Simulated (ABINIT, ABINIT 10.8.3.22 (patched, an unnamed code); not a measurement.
**Ca2H6Os (Fm-3m): bands and cutoff in G0W0 with ABINIT**

Aim: raise bands and screening cutoff together for Ca2H6Os (Fm-3m) and follow gap and time.

Method: PBEsol and many-body steps on it, plane waves, in ABINIT 10.8.3.22 (patched build).

Most raw output is cut from this account.

### Step 1. Starting point

Symmetry: Fm-3m, No. 225, cubic system. Conventional cell: a = 7.230 Å, b = 7.230 Å, c = 7.230 Å, α = 90.00°, β = 90.00°, γ = 90.00°. Ca has 12 H at 2.56 Å nearest. Nearest to H lie 1 Os at 1.71 Å and 4 H at 2.42 Å and 4 Ca at 2.56 Å. Nearest to Os lie 6 H at 1.71 Å. Farther neighbours are not listed.

As a file:

```cif
data_structure
_symmetry_space_group_name_H-M 'Fm-3m'
_symmetry_Int_Tables_number 225
_cell_length_a 7.2296
_cell_length_b 7.2296
_cell_length_c 7.2296
_cell_angle_alpha 90.000
_cell_angle_beta 90.000
_cell_angle_gamma 90.000
_cell_volume 377.88
loop_
_atom_site_label
_atom_site_type_symbol
_atom_site_symmetry_multiplicity
_atom_site_Wyckoff_symbol
_atom_site_fract_x
_atom_site_fract_y
_atom_site_fract_z
_atom_site_occupancy
Ca1 Ca 8 c 0.25000 0.75000 0.75000 1
H1 H 24 e 0.23718 0.00000 0.00000 1
Os1 Os 4 a 0.00000 0.00000 0.00000 1
```

The cell and positions are those that the Materials Project relaxed with its own functionals (PBE, PBE+U or r2SCAN), kept fixed. Spin-orbit coupling is left out unless a step names it.

### Step 2. Empty states on the mesh, 2×2×2 mesh, 190 bands

This step: ABINIT 10.8.3.22 (patched build); DFT, PBEsol, plane waves, norm-conserving pseudopotentials.

The sums over transitions need many empty states on a uniform mesh; this step solves for them.

Contents of run.abi:

```
acell 3*1.0 Angstrom
rprim 
  -0.000000000000 3.614821300000 3.614821300000
  3.614821300000 -0.000000000000 3.614821300000
  3.614821300000 3.614821300000 -0.000000000000
ntypat 3
znucl 20 1 76
natom 9
typat 1 1 2 2 2 2 2 2 3
xred 
  0.250000000000 0.250000000000 0.250000000000
  0.750000000000 0.750000000000 0.750000000000
  0.762819760000 0.237180240000 0.237180240000
  0.237180240000 0.762819760000 0.762819760000
  0.237180240000 0.762819760000 0.237180240000
  0.762819760000 0.237180240000 0.762819760000
  0.237180240000 0.237180240000 0.762819760000
  0.762819760000 0.762819760000 0.237180240000
  0.000000000000 0.000000000000 0.000000000000
pp_dirpath "pseudos"
pseudos "Ca.upf, H.upf, Os.upf"
ecut 33
ngkpt 2 2 2
nshiftk 1
shiftk 0 0 0
kptopt 1
chksymbreak 0
iscf -2
irdden 1
istwfk *1
nband 190
nbdbuf 16
tolwfr 1e-09
nstep 60
prtvol 0
indata_prefix "in"
outdata_prefix "out"
tmpdata_prefix "tmp"
```

Run with:

```bash
$ abinit run.abi > log
```

Elapsed: 2 min, on 1 MPI rank of Arm Neoverse V2, shared host; peak memory 0.13 GiB.

Numbers from this step:

| Quantity | Value |
| --- | --- |
| gap | 2.604 eV |
| k of the valence top | 0.5, 0.5, 0 |
| k of the conduction bottom | 0.5, 0.5, 0 |
| least direct gap | 2.604 eV |
| k points computed | 3 |
| lowest point of the top converged band, above the valence top | 69.6299 eV |

On this mesh the gap is 2.604 eV.

The density comes from a self-consistent run that is not shown.

### Step 3. Screening, 2×2×2 mesh, 40 bands, screening to 62.6 eV

The RPA dielectric matrix is built and inverted for each q.

This step: RPA screening on PBEsol, plane waves, norm-conserving pseudopotentials.

run.abi, as its differences from that of step 2:

```diff
@@ -27,10 +27,11 @@
 chksymbreak 0
-iscf -2
-irdden 1
 istwfk *1
-nband 190
-nbdbuf 16
-tolwfr 1e-09
-nstep 60
-prtvol 0
+occopt 1
+irdwfk 1
+optdriver 3
+nband 40
+ecuteps 2.3
+inclvkb 2
+awtr 1
+symchi 1
 indata_prefix "in"
```

Run with:

```bash
$ abinit run.abi > log
```

Run time: 9 s. Hardware: 1 MPI rank; peak memory 0.28 GiB.

This step gave:

* ε∞ with local fields, on this mesh, along the program's q direction: 4.685
* the same without local fields: 5.492
* plasma frequency: 24.76 eV
* plane waves in the screening matrix: 113

Local fields lower ε∞ by 15 %. On a Γ-centred mesh this coarse the value itself is usually too large, while a short band sum pulls it down.

### Step 4. 40 bands, 62.6 eV

The self-energy is evaluated for the states that the input lists, and the levels follow from it, in one-shot runs by the linearised quasiparticle equation.

This step: G0W0 on PBEsol, plane waves, norm-conserving pseudopotentials.

run.abi, as its differences from that of step 3:

```diff
@@ -30,8 +30,17 @@
 irdwfk 1
-optdriver 3
+optdriver 4
 nband 40
+gwcalctyp 0
+ecutsigx 33
+symsigma 1
+nkptgw 2
+kptgw 
+  0.5000000000 0.5000000000 0.0000000000
+  0.0000000000 0.0000000000 0.0000000000
+bdgw 
+  20 23
+  19 23
 ecuteps 2.3
-inclvkb 2
-awtr 1
-symchi 1
+irdscr 1
+ppmodel 1
 indata_prefix "in"
```

Run with:

```bash
$ abinit run.abi > log
```

Run time: 4.5 s. Hardware: 1 MPI rank; peak memory 0.27 GiB.

Numbers from this step:

```yaml
g0w0_gap_on_the_points_computed: 3.821 eV
starting_gap_on_the_mesh: 2.604 eV
k_of_the_valence_top: 0.5, 0.5, 0
k_of_the_conduction_bottom: 0.5, 0.5, 0
z_at_the_valence_top: 0.796
z_at_the_conduction_bottom: 0.832
least_direct_g0w0_gap_on_the_computed_points: 3.821 eV
```

The gap on the mesh goes from 2.60 eV to 3.82 eV, a correction of +1.22 eV.

### Step 5. Screening, 2×2×2 mesh, 83 bands, screening to 114.3 eV

This step: RPA screening on PBEsol, plane waves, norm-conserving pseudopotentials.

run.abi, as its differences from that of step 4:

```diff
@@ -30,17 +30,8 @@
 irdwfk 1
-optdriver 4
-nband 40
-gwcalctyp 0
-ecutsigx 33
-symsigma 1
-nkptgw 2
-kptgw 
-  0.5000000000 0.5000000000 0.0000000000
-  0.0000000000 0.0000000000 0.0000000000
-bdgw 
-  20 23
-  19 23
-ecuteps 2.3
-irdscr 1
-ppmodel 1
+optdriver 3
+nband 83
+ecuteps 4.2
+inclvkb 2
+awtr 1
+symchi 1
 indata_prefix "in"
```

Run with:

```bash
$ abinit run.abi > log
```

Wall time 27 s (1 MPI rank); peak memory 0.39 GiB.

This step gave:

```yaml
eps_infinity_with_local_fields_on_this_mesh_along_the_program_s_q_direction: 4.729
the_same_without_local_fields: 5.723
plasma_frequency: 24.76 eV
plane_waves_in_the_screening_matrix: 259
```

### Step 6. 83 bands, 114.3 eV

This step: G0W0 on PBEsol, plane waves, norm-conserving pseudopotentials.

run.abi, as its differences from that of step 5:

```diff
@@ -30,8 +30,17 @@
 irdwfk 1
-optdriver 3
+optdriver 4
 nband 83
+gwcalctyp 0
+ecutsigx 33
+symsigma 1
+nkptgw 2
+kptgw 
+  0.5000000000 0.5000000000 0.0000000000
+  0.0000000000 0.0000000000 0.0000000000
+bdgw 
+  20 23
+  19 23
 ecuteps 4.2
-inclvkb 2
-awtr 1
-symchi 1
+irdscr 1
+ppmodel 1
 indata_prefix "in"
```

Run with:

```bash
$ abinit run.abi > log
```

Wall time 11 s (1 MPI rank); peak memory 0.32 GiB.

This step gave:

* G0W0 gap on the points computed: 3.834 eV
* starting gap on the mesh: 2.604 eV
* k of the valence top: 0.5, 0.5, 0
* k of the conduction bottom: 0.5, 0.5, 0
* Z at the valence top: 0.799
* Z at the conduction bottom: 0.829
* least direct G0W0 gap on the computed points: 3.834 eV

Against G0W0 in ABINIT (2×2×2 mesh, 40 bands, screening to 62.6 eV, Godby-Needs plasmon pole), the gap moves by +0.013 eV.

### Step 7. Screening, 2×2×2 mesh, 174 bands, screening to 176.9 eV

This step: RPA screening on PBEsol, plane waves, norm-conserving pseudopotentials.

run.abi, as its differences from that of step 6:

```diff
@@ -30,17 +30,8 @@
 irdwfk 1
-optdriver 4
-nband 83
-gwcalctyp 0
-ecutsigx 33
-symsigma 1
-nkptgw 2
-kptgw 
-  0.5000000000 0.5000000000 0.0000000000
-  0.0000000000 0.0000000000 0.0000000000
-bdgw 
-  20 23
-  19 23
-ecuteps 4.2
-irdscr 1
-ppmodel 1
+optdriver 3
+nband 174
+ecuteps 6.5
+inclvkb 2
+awtr 1
+symchi 1
 indata_prefix "in"
```

Run with:

```bash
$ abinit run.abi > log
```

It took 80 s on 1 MPI rank; peak memory 0.59 GiB.

This step gave:

```
ε∞ with local fields, on this mesh, along the program's q direction : 4.742
the same without local fields                                       : 5.745
plasma frequency                                                    : 24.76 eV
plane waves in the screening matrix                                 : 531
```

### Step 8. 174 bands, 176.9 eV

This step: G0W0 on PBEsol, plane waves, norm-conserving pseudopotentials.

run.abi, as its differences from that of step 7:

```diff
@@ -30,8 +30,17 @@
 irdwfk 1
-optdriver 3
+optdriver 4
 nband 174
+gwcalctyp 0
+ecutsigx 33
+symsigma 1
+nkptgw 2
+kptgw 
+  0.5000000000 0.5000000000 0.0000000000
+  0.0000000000 0.0000000000 0.0000000000
+bdgw 
+  20 23
+  19 23
 ecuteps 6.5
-inclvkb 2
-awtr 1
-symchi 1
+irdscr 1
+ppmodel 1
 indata_prefix "in"
```

Run with:

```bash
$ abinit run.abi > log
```

Run time: 61 s. Hardware: 1 MPI rank; peak memory 0.57 GiB.

Numbers from this step:

| Property | Result |
| --- | --- |
| G0W0 gap on the points computed | 3.878 eV |
| starting gap on the mesh | 2.604 eV |
| k of the valence top | 0.5, 0.5, 0 |
| k of the conduction bottom | 0.5, 0.5, 0 |
| least direct G0W0 gap on the computed points | 3.878 eV |

Against G0W0 in ABINIT (2×2×2 mesh, 83 bands, screening to 114.3 eV, Godby-Needs plasmon pole), the gap moves by +0.044 eV.

### Step 9. Side by side

Times are wall times on 1 MPI rank of Arm Neoverse V2, shared host, good to a factor of about two. A run's time includes the screening step that it read.

```
                run   mesh  bands  screening cutoff (eV)  DFT gap (eV)  gap on the mesh (eV)  direct (eV)  ε∞ used     time
  40 bands, 62.6 eV  2×2×2     40                   62.6         2.604                 3.821        3.821     4.68     14 s
 83 bands, 114.3 eV  2×2×2     83                  114.3         2.604                 3.834        3.834     4.73     38 s
174 bands, 176.9 eV  2×2×2    174                  176.9         2.604                 3.878        3.878     4.74  2.3 min
```

### Step 10. Summary of results

* 40 bands, 62.6 eV: 3.821 eV
* 83 bands, 114.3 eV: 3.834 eV
* 174 bands, 176.9 eV: 3.878 eV
* known limits: not at the basis limit; no spin polarisation; d states lean on the start; no spin-orbit coupling; coarse k mesh

What this shows: From the first rung to the last the gap moves by +0.06 eV for 10 times the time. The steps are not yet shrinking, so no limit is drawn. In the G0W0 runs levels were corrected at 2 k points alone, so a gap called «on the mesh» is the least over those, and an edge elsewhere would be missed. The 2×2×2 mesh is coarse for this cell, which bears on the long-range parts of exchange and screening. The runs have no spin polarisation. For a closed low-spin shell that is the natural state; where a d or f shell is open it is a constraint, and the gap is then not the crystal's own. With d states at the gap, one-shot GW leans hard on its start. The many-body steps are scalar-relativistic: spin-orbit coupling is not in them.

[Paths, hosts, dates, memory and timing lines, banners, echoed tables and standing remarks are left out of the program output.]

[Logs are printed without paths, hosts, clocks, repeated set-up lines and the standing remarks that a program may print on its own settings, such as how far it seeks lower states.]

[Runs of the session that timed out or met a known fault of the program may be left out.]

[Hosts, paths, dates, database ids (printed as entryN), source tags and the programs' standing remarks are cut or masked in the printed files.]

[G0W0 gaps are taken among the corrected bands and points alone; a level outside them can change the order at an edge.]

[Where the unnamed code stands beside ABINIT at settings called matched, ABINIT's density can come from a denser mesh and the files from another edition; pairs whose starting gaps differed by over 0.03 eV were left out, so agreement reads better than it is.]
